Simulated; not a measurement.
**Glassy 80SiO2-20Li2O (mol %) (75 atoms): where an added charge goes**

Aim: add and remove one electron in glassy 80SiO2-20Li2O (mol %) (75 atoms), with atoms held and relaxed, and read trapping energy and localisation.

Program: an electronic-structure code. Level of theory: Kohn-Sham DFT, RPBE, PAW (set soft_2), plane waves. Results are calculated unless marked as measured.

## 1. The structure

The cell holds 75 atoms: 20 Si, 10 Li and 45 O. Its edges and angles: a = 9.737 Å, b = 9.737 Å, c = 9.737 Å, α = 90.0°, β = 90.0°, γ = 90.0°. 75 atoms (20 Si, 10 Li, 45 O) placed at random at 2.26 g/cm³, melted at 4000 K for 10 ps at fixed volume with the Morse and Coulomb pair potential with partial charges (Pedone, Malavasi, Menziani, Cormack and Segre, J. Phys. Chem. B 110, 11780 (2006)). Quenched from 1800 K to 300 K at 20 K/ps and fixed volume, held 10 ps at zero pressure.

Limits known from the start: The quench rate of 20 K/ps is many orders above laboratory rates, so the cell is likely richer in defects and strain than a real sample. The starting topology of bonds comes from the classical model, and needn't be the one that DFT or experiment would give. The Brillouin zone is sampled at Γ only, in a cell whose shortest periodic width is 10 Å.

## 2. Single point at the start

A single point comes first, to see the forces before anything moves.

File input.yaml:

```yaml
crystal:
  lattice:
    - [9.73665, 0.0, 0.0]
    - [0.0, 9.73665, 0.0]
    - [0.0, 0.0, 9.73665]
  atoms:
    - { symbol: Si, position: [0.9952, 0.36552, 0.60835] }
    - { symbol: Si, position: [0.95677, 0.45778, 0.0714] }
    - { symbol: Si, position: [0.51421, 0.59898, 0.1171] }
    - { symbol: Si, position: [0.7233, 0.08427, 0.96842] }
    - { symbol: Si, position: [0.00365, 0.19929, 0.87706] }
    - { symbol: Si, position: [0.6993, 0.84725, 0.15944] }
    - { symbol: Si, position: [0.44022, 0.97973, 0.84746] }
    - { symbol: Si, position: [0.17474, 0.94375, 0.99981] }
    - { symbol: Si, position: [0.06015, 0.04215, 0.26608] }
    - { symbol: Si, position: [0.60833, 0.29753, 0.17969] }
    - { symbol: Si, position: [0.78852, 0.69939, 0.4128] }
    - { symbol: Si, position: [0.82797, 0.56995, 0.79726] }
    - { symbol: Si, position: [0.48433, 0.59168, 0.41642] }
    - { symbol: Si, position: [0.28189, 0.2759, 0.18962] }
    - { symbol: Si, position: [0.37784, 0.07813, 0.56137] }
    - { symbol: Si, position: [0.11092, 0.69667, 0.80289] }
    - { symbol: Si, position: [0.29595, 0.45992, 0.9187] }
    - { symbol: Si, position: [0.27688, 0.37625, 0.47668] }
    - { symbol: Si, position: [0.26882, 0.7836, 0.50684] }
    - { symbol: Si, position: [0.85894, 0.285, 0.324] }
    - { symbol: Li, position: [0.61409, 0.77836, 0.64145] }
    - { symbol: Li, position: [0.96293, 0.87581, 0.55493] }
    - { symbol: Li, position: [0.54018, 0.0979, 0.33286] }
    - { symbol: Li, position: [0.26588, 0.23873, 0.74155] }
    - { symbol: Li, position: [0.08028, 0.53419, 0.34688] }
    - { symbol: Li, position: [0.49792, 0.6535, 0.83616] }
    - { symbol: Li, position: [0.54485, 0.4466, 0.6913] }
    - { symbol: Li, position: [0.02733, 0.72299, 0.24275] }
    - { symbol: Li, position: [0.70317, 0.99088, 0.46852] }
    - { symbol: Li, position: [0.24156, 0.63609, 0.19922] }
    - { symbol: O, position: [0.67602, 0.20675, 0.06897] }
    - { symbol: O, position: [0.88542, 0.40426, 0.21696] }
    - { symbol: O, position: [0.66617, 0.59468, 0.76877] }
    - { symbol: O, position: [0.4102, 0.57863, 0.99318] }
    - { symbol: O, position: [0.92356, 0.61364, 0.43505] }
    - { symbol: O, position: [0.76376, 0.94514, 0.04556] }
    - { symbol: O, position: [0.33646, 0.98086, 0.98579] }
    - { symbol: O, position: [0.61018, 0.93297, 0.26254] }
    - { symbol: O, position: [0.05435, 0.24677, 0.72523] }
    - { symbol: O, position: [0.19809, 0.71029, 0.37582] }
    - { symbol: O, position: [0.92046, 0.14807, 0.24537] }
    - { symbol: O, position: [0.42101, 0.45589, 0.48587] }
    - { symbol: O, position: [0.17928, 0.74866, 0.64642] }
    - { symbol: O, position: [0.36166, 0.06744, 0.72658] }
    - { symbol: O, position: [0.69351, 0.2773, 0.32083] }
    - { symbol: O, position: [0.30918, 0.94389, 0.49693] }
    - { symbol: O, position: [0.65099, 0.60401, 0.41052] }
    - { symbol: O, position: [0.76573, 0.80917, 0.52323] }
    - { symbol: O, position: [0.9238, 0.30177, 0.47218] }
    - { symbol: O, position: [0.17938, 0.14925, 0.22235] }
    - { symbol: O, position: [0.09835, 0.9268, 0.14467] }
    - { symbol: O, position: [0.38047, 0.40361, 0.79246] }
    - { symbol: O, position: [0.52968, 0.09002, 0.53087] }
    - { symbol: O, position: [0.44708, 0.24311, 0.21058] }
    - { symbol: O, position: [0.80452, 0.76626, 0.26331] }
    - { symbol: O, position: [0.23842, 0.3873, 0.30758] }
    - { symbol: O, position: [0.43489, 0.6072, 0.25741] }
    - { symbol: O, position: [0.17275, 0.54744, 0.84921] }
    - { symbol: O, position: [0.01353, 0.32092, 0.98226] }
    - { symbol: O, position: [0.85146, 0.52041, 0.96356] }
    - { symbol: O, position: [0.15376, 0.81359, 0.90832] }
    - { symbol: O, position: [0.59158, 0.45381, 0.13471] }
    - { symbol: O, position: [0.10837, 0.08151, 0.93273] }
    - { symbol: O, position: [0.58333, 0.04036, 0.89188] }
    - { symbol: O, position: [0.41779, 0.70834, 0.50474] }
    - { symbol: O, position: [0.28652, 0.35042, 0.03764] }
    - { symbol: O, position: [0.14309, 0.42906, 0.559] }
    - { symbol: O, position: [0.0602, 0.56575, 0.11473] }
    - { symbol: O, position: [0.60449, 0.729, 0.10457] }
    - { symbol: O, position: [0.294, 0.21705, 0.50971] }
    - { symbol: O, position: [0.84379, 0.1486, 0.87545] }
    - { symbol: O, position: [0.0304, 0.99202, 0.4146] }
    - { symbol: O, position: [0.89316, 0.45128, 0.70092] }
    - { symbol: O, position: [0.4634, 0.83439, 0.78575] }
    - { symbol: O, position: [0.94565, 0.68799, 0.78618] }
kpoints:
  mp_grid: { grid: [1, 1, 1] }
hamiltonian:
  xc: rpbe
scf:
  occupations: { method: fermi_dirac, width: 0.025 }
output:
  forces: true
```

Started as:

```
$ dft run input.yaml --threads 4 --pin off --max-ram 8192MiB --backend cpu --events-out ev --progress --plain --runs-dir out
```

Numbers of over 12 decimals in the logs are rounded to 6 here.

Log:

```text
Engine: dft, x86_64-unknown-linux-gnu
Pseudopotentials: kind: paw
Pseudopotential: Si, paw, valence charge 4, recommended cutoff 420 eV (normal), Si.paw
Pseudopotential: Li, paw, valence charge 3, recommended cutoff 420 eV (normal), Li.paw
Pseudopotential: O, paw, valence charge 6, recommended cutoff 420 eV (normal), O.paw
[... 5 lines on functional and potentials left out ...]
Crystal: 75 atoms, lattice volume = 923.057 Å³
Basis set: ecut = 420 eV, 17941 PW (Γ), exchange–correlation on 144×144×144 points (8 copies of the dense FFT grid, shifted against one another)
Bands: 265, of which v1, the nominal top of the filled ones, is band 190 counted from 1 (189 counted from 0)
Symmetry: 1 space group operations
Space group: P1 (ITA 1), of the structure as read, at distance tolerance 9.7e-5 Å
k-points: 1
[... 9 lines on functional and potentials left out ...]
Initial density: superposition of atomic densities (neutral atoms: chi_scale 0, normalization atom), corrected by the library's trained network
Initial wavefunctions: pseudopotential atomic-orbital guess
Functional: x = rpbe, c = pbe(β = 0.066725)
SCF iter   1: F=—  HF=-40519.950513 eV  |F-HF|=—  |Δ(HF+E_count)|=         —  Δρ=4.23e-3  dr2=2.04e-1  ethr=1.77e-3  ⟨swp⟩=6.0  Hψ=1267  notcnv=0  defer=37
preconditioner: auto → Resta (q_TF=auto, 2.353 Å⁻¹)  ε∞=3.0  [insulator: Δε(μ)=3.797 eV  Ē_g=16.466 eV  σ=0.025 eV  W_gap=1.00  n_scr=202 (ndim 8)  ℏωp=23.2 eV  f_vac=0.134  D(μ)=0.00/eV (n_scr^D=0)  ε∞_Penn≈3.0]
SCF iter   2: F=—  HF=-40519.917661 eV  |F-HF|=—  |Δ(HF+E_count)|=   3.29e-2  Δρ=2.23e-3  dr2=3.46e-2  ethr=5.36e-5  ⟨swp⟩=2.0  Hψ=450  notcnv=0  defer=69
SCF iter   3: F=—  HF=-40519.918381 eV  |F-HF|=—  |Δ(HF+E_count)|=   7.21e-4  Δρ=8.58e-4  dr2=9.62e-3  ethr=9.11e-6  ⟨swp⟩=2.0  Hψ=341  notcnv=0  defer=24
automatic band count: iteration 3 solves 220 bands in place of 265: the levels show a gap, and the empty bands left out lie too high to hold charge; the band table lists the bands solved (type scf.n_extra_bands for more)
SCF iter   4: F=—  HF=-40519.918782 eV  |F-HF|=—  |Δ(HF+E_count)|=   4.01e-4  Δρ=3.03e-4  dr2=8.29e-4  ethr=2.53e-6  ⟨swp⟩=2.0  Hψ=340  notcnv=0  defer=24
SCF iter   5: F=—  HF=-40519.918981 eV  |F-HF|=—  |Δ(HF+E_count)|=   1.99e-4  Δρ=1.37e-4  dr2=1.60e-4  ethr=2.18e-7  ⟨swp⟩=2.0  Hψ=344  notcnv=0  defer=24
SCF iter   6: F=—  HF=-40519.919081 eV  |F-HF|=—  |Δ(HF+E_count)|=   9.93e-5  Δρ=3.48e-5  dr2=1.05e-5  ethr=4.22e-8  ⟨swp⟩=2.0  Hψ=344  notcnv=0  defer=24
SCF iter   7: F=—  HF=-40519.920204 eV  |F-HF|=—  |Δ(HF+E_count)|=   1.12e-3  Δρ=2.23e-5  dr2=3.63e-6  ethr=2.76e-9  ⟨swp⟩=2.0  Hψ=409  notcnv=0  defer=24
SCF iter   8: F=—  HF=-40519.920205 eV  |F-HF|=—  |Δ(HF+E_count)|=   7.23e-7  Δρ=5.50e-6  dr2=2.29e-7  ethr=9.54e-10  ⟨swp⟩=2.0  Hψ=342  notcnv=0  defer=24
SCF iter   9: F=-40519.920205 eV  HF=-40519.920205 eV  |F-HF|=3.98e-8  |Δ(HF+E_count)|=   3.66e-7  Δρ=3.31e-6  dr2=7.73e-8  ethr=2.63e-11  ⟨swp⟩=4.0  Hψ=741  notcnv=0
SCF 1 converged in 9 iterations: F = -40519.920205 eV  dr2 = 7.73e-8
  greatest PAW one-centre occupation: 1.000 electrons in one spin orbital (limit 2), on the Li atom at site 25 (counted from 0), in its partial waves of l = 0
SCF converged after 9 iterations
Free energy (F): -40519.920205 eV
Harris-Foulkes:  -40519.920205 eV  (|F-HF|=3.98e-8)
Internal energy: -40519.920205 eV  (E = F + TS)
E sigma→0 (E₀):  -40519.920205 eV
Fermi energy:    5.952705 eV
--- Per-component energies (eV) ---
  E_band       = -2290.275538
  E_kinetic    = 9208.356569
  E_local      = -25574.467721  (includes V_loc(G=0)·N_el)
  E_nonlocal   = 2269.866158
  E_hartree    = 9501.967065
  E_xc         = -4606.193955
  E_vxc        = -5388.107820  (∫ρ·V_xc dr)
  E_paw        = -17753.361194  (= ΣΔE_a)
  E_vpaw       = -1809.978561  (= ΣTr[D̂ρ^β])
  E_aug_tail   = 0.114740  (compensation charges beyond the density's cutoff)
  E_ewald      = -13564.781644
  E_core_change = -1.420222  (= ΣΔE_core)
  E_smearing   = -0.000000  (= −TS)
  E_closure    = 0.000000  (closes the sum)
  Σ components = -40519.920205   (vs F -40519.920205, Δ=0.00e0)
--- Forces (eV/Å), atoms counted from 1 ---
  atom   1  Si     0.40120945    -0.86423270     0.52830984
  atom   2  Si    -1.79387597    -2.76170175    -0.75150797
  atom   3  Si     1.29063337    -1.98851463    -0.20662465
  atom   4  Si    -1.20903695    -0.11820440     0.08297856
  atom   5  Si    -0.58833079    -1.24303671     0.93409729
  atom   6  Si    -0.20991943     1.45297210     3.64402309
  atom   7  Si    -1.40188344    -1.35229430     0.37414400
  atom   8  Si     0.80332651     2.50593000    -0.71143391
  atom   9  Si    -2.07754021     1.33999496     0.67809301
  atom  10  Si    -2.14719406     1.47708829     0.31688503
  atom  11  Si     1.48543963    -2.25958027    -0.72052567
  atom  12  Si    -0.70727734    -0.64189223     2.54330301
  atom  13  Si     1.91363495     1.23533326    -1.55127516
  atom  14  Si     0.46431678    -0.47870468    -0.39401775
[...]
atom  74  O      0.70527144    -2.28377129    -0.82573992
  atom  75  O      0.16531281     1.63235855    -0.47442061
  max |Σ_I F_I| component: 4.70e-5 eV/Å
```

Run time: 10 s. Hardware: 4 threads of Intel Xeon Platinum 8488C (Sapphire Rapids), shared host; peak memory 1.2 GiB; 15 s of CPU time.

Reading the cycles: dr2 is the Hartree energy of the density residual (eV), the measure of convergence; HF is the Harris–Foulkes estimate of the energy, which meets the free energy F at convergence.

The r.m.s. force at the start is 1.3 eV/Å.

## 3. Relaxation

The atoms are relaxed in the fixed cell, aiming at the force tolerance of the input.

File input.yaml:

```yaml
crystal:
  lattice:
    - [9.73665, 0.0, 0.0]
    - [0.0, 9.73665, 0.0]
    - [0.0, 0.0, 9.73665]
  atoms:
    [... the 75 atom lines of step 2 ...]
kpoints:
  mp_grid: { grid: [1, 1, 1] }
hamiltonian:
  xc: rpbe
scf:
  occupations: { method: fermi_dirac, width: 0.025 }
output:
  forces: true
relax:
  f_tol: 0.05
  max_steps: 120
```

Log:

```text
[...]
Crystal: 75 atoms, lattice volume = 923.057 Å³
Basis set: ecut = 420 eV, 17941 PW (Γ), exchange–correlation on 144×144×144 points (8 copies of the dense FFT grid, shifted against one another)
Bands: 265, of which v1, the nominal top of the filled ones, is band 190 counted from 1 (189 counted from 0)
Symmetry: 1 space group operations
[...]
k-points: 1
[...]
SCF iter   1: F=—  HF=-40519.950513 eV  |F-HF|=—  |Δ(HF+E_count)|=         —  Δρ=4.23e-3  dr2=2.04e-1  ethr=1.77e-3  ⟨swp⟩=6.0  Hψ=1267  notcnv=0  defer=37
[...]
SCF iter   5: F=—  HF=-40519.920099 eV  |F-HF|=—  |Δ(HF+E_count)|=   1.91e-4  Δρ=1.38e-4  dr2=1.63e-4  ethr=2.20e-7  ⟨swp⟩=2.0  Hψ=413  notcnv=0  defer=69
SCF iter   6: F=-40519.920200 eV  HF=-40519.920192 eV  |F-HF|=7.65e-6  |Δ(HF+E_count)|=   9.30e-5  Δρ=3.54e-5  dr2=1.09e-5  ethr=1.64e-8  ⟨swp⟩=2.0  Hψ=802  notcnv=0
SCF 1 converged in 6 iterations: F = -40519.920200 eV  dr2 = 1.09e-5
[...]
relax step   1: F+E_penalty+E_count = -40519.92019997 eV  Δ(F+E_penalty+E_count) = +0.000e0 eV  max|allowed force component| = 4.329e0 eV/Å  Δτ_max = 0.0000 Å  (6 SCF iters, dr2 threshold 6.25e-5 eV, accepted)
[...]
relax step   2: F+E_penalty+E_count = -40523.47122680 eV  Δ(F+E_penalty+E_count) = -3.551e0 eV  max|allowed force component| = 2.641e0 eV/Å  Δτ_max = 0.1950 Å  (6 SCF iters, dr2 threshold 1.00e-4 eV, accepted)
[...]
relax step   3: F+E_penalty+E_count = -40525.85601738 eV  Δ(F+E_penalty+E_count) = -2.385e0 eV  max|allowed force component| = 9.465e-1 eV/Å  Δτ_max = 0.1926 Å  (6 SCF iters, dr2 threshold 1.00e-4 eV, accepted)
relax step   4: F+E_penalty+E_count = -40526.12046739 eV  Δ(F+E_penalty+E_count) = -2.645e-1 eV  max|allowed force component| = 7.115e-1 eV/Å  Δτ_max = 0.0735 Å  (6 SCF iters, dr2 threshold 1.00e-4 eV, accepted)
relax step   5: F+E_penalty+E_count = -40526.39415732 eV  Δ(F+E_penalty+E_count) = -2.737e-1 eV  max|allowed force component| = 2.916e-1 eV/Å  Δτ_max = 0.1951 Å  (6 SCF iters, dr2 threshold 6.50e-5 eV, accepted)
relax step   6: F+E_penalty+E_count = -40526.54823195 eV  Δ(F+E_penalty+E_count) = -1.541e-1 eV  max|allowed force component| = 2.914e-1 eV/Å  Δτ_max = 0.2000 Å  (6 SCF iters, dr2 threshold 1.43e-5 eV, accepted)
relax step   7: F+E_penalty+E_count = -40526.70547639 eV  Δ(F+E_penalty+E_count) = -1.572e-1 eV  max|allowed force component| = 1.705e-1 eV/Å  Δτ_max = 0.1946 Å  (6 SCF iters, dr2 threshold 1.43e-5 eV, accepted)
relax step   8: F+E_penalty+E_count = -40526.80413403 eV  Δ(F+E_penalty+E_count) = -9.866e-2 eV  max|allowed force component| = 2.714e-1 eV/Å  Δτ_max = 0.1935 Å  (6 SCF iters, dr2 threshold 9.96e-6 eV, accepted)
relax step   9: F+E_penalty+E_count = -40526.86375863 eV  Δ(F+E_penalty+E_count) = -5.962e-2 eV  max|allowed force component| = 1.945e-1 eV/Å  Δτ_max = 0.1939 Å  (6 SCF iters, dr2 threshold 2.52e-5 eV, accepted)
relax step  10: F+E_penalty+E_count = -40526.89795803 eV  Δ(F+E_penalty+E_count) = -3.420e-2 eV  max|allowed force component| = 2.470e-1 eV/Å  Δτ_max = 0.2000 Å  (7 SCF iters, dr2 threshold 1.94e-5 eV, accepted)
relax step  11: F+E_penalty+E_count = -40526.91856768 eV  Δ(F+E_penalty+E_count) = -2.061e-2 eV  max|allowed force component| = 1.008e-1 eV/Å  Δτ_max = 0.0770 Å  (5 SCF iters, dr2 threshold 3.13e-5 eV, accepted)
relax step  12: F+E_penalty+E_count = -40526.92363130 eV  Δ(F+E_penalty+E_count) = -5.064e-3 eV  max|allowed force component| = 8.427e-2 eV/Å  Δτ_max = 0.0243 Å  (7 SCF iters, accepted)
relax step  13: F+E_penalty+E_count = -40526.92665047 eV  Δ(F+E_penalty+E_count) = -3.019e-3 eV  max|allowed force component| = 7.706e-2 eV/Å  Δτ_max = 0.0137 Å  (7 SCF iters, accepted)
relax step  14: F+E_penalty+E_count = -40526.92094399 eV  Δ(F+E_penalty+E_count) = +5.706e-3 eV  max|allowed force component| = 1.994e-1 eV/Å  Δτ_max = 0.0596 Å  (6 SCF iters, dr2 threshold 4.15e-6 eV, rejected (line search))
relax step  15: F+E_penalty+E_count = -40526.93083894 eV  Δ(F+E_penalty+E_count) = -4.188e-3 eV  max|allowed force component| = 6.798e-2 eV/Å  Δτ_max = 0.0290 Å  (7 SCF iters, accepted)
relax step  16: F+E_penalty+E_count = -40526.93526702 eV  Δ(F+E_penalty+E_count) = -4.428e-3 eV  max|allowed force component| = 4.657e-2 eV/Å  Δτ_max = 0.1000 Å  (7 SCF iters, dr2 threshold 3.60e-6 eV, accepted)
[...]
relax step  17: F+E_penalty+E_count = -40526.93526718 eV  Δ(F+E_penalty+E_count) = -1.615e-7 eV  max|allowed force component| = 4.662e-2 eV/Å  Δτ_max = 0.0000 Å  (3 SCF iters, accepted)
SCF converged after 3 iterations
Free energy (F): -40526.935267 eV
[...]
Internal energy: -40526.935267 eV  (E = F + TS)
E sigma→0 (E₀):  -40526.935267 eV
Fermi energy:    5.630840 eV
[...]
Σ components = -40526.935267   (vs F -40526.935267, Δ=0.00e0)
--- Forces (eV/Å), atoms counted from 1 ---
  atom   1  Si     0.00715301    -0.01123125    -0.00379457
  atom   2  Si    -0.01607686    -0.02866504     0.00920526
  atom   3  Si    -0.00071424    -0.03628697     0.01333092
  atom   4  Si     0.01224645     0.02560523    -0.01213284
[...]
atom  75  O     -0.00899044     0.00733885     0.00071395
  max |Σ_I F_I| component: 1.50e-4 eV/Å
--- Relaxed structure (17 steps of the walk, 16 accepted, 0 SCFs on fresh bases) ---
  F+E_penalty+E_count = -40526.93526718 eV   max|allowed force component| = 4.662e-2 eV/Å
  atoms:
    - { symbol: Si, position: [0.997089, 0.358730, 0.608666] }
    - { symbol: Si, position: [0.962242, 0.471459, 0.070956] }
    - { symbol: Si, position: [0.519556, 0.584546, 0.123175] }
    - { symbol: Si, position: [0.716859, 0.078681, 0.959762] }
[...]
- { symbol: O, position: [0.951621, 0.690698, 0.761407] }
```

The job ended after 47 s (4 threads; peak memory 1.2 GiB).

The relaxation converged after 17 steps, 7.02 eV below its start, with a largest force component of 0.047 eV/Å.

(Part 1 of 4 ends here.)

[Logs are printed without paths, hosts, clocks, repeated set-up lines and the standing remarks that a program may print on its own settings, such as how far it seeks lower states.]

[Hosts, paths, dates, database ids (printed as entryN), source tags and the programs' standing remarks are cut or masked in the printed files.]
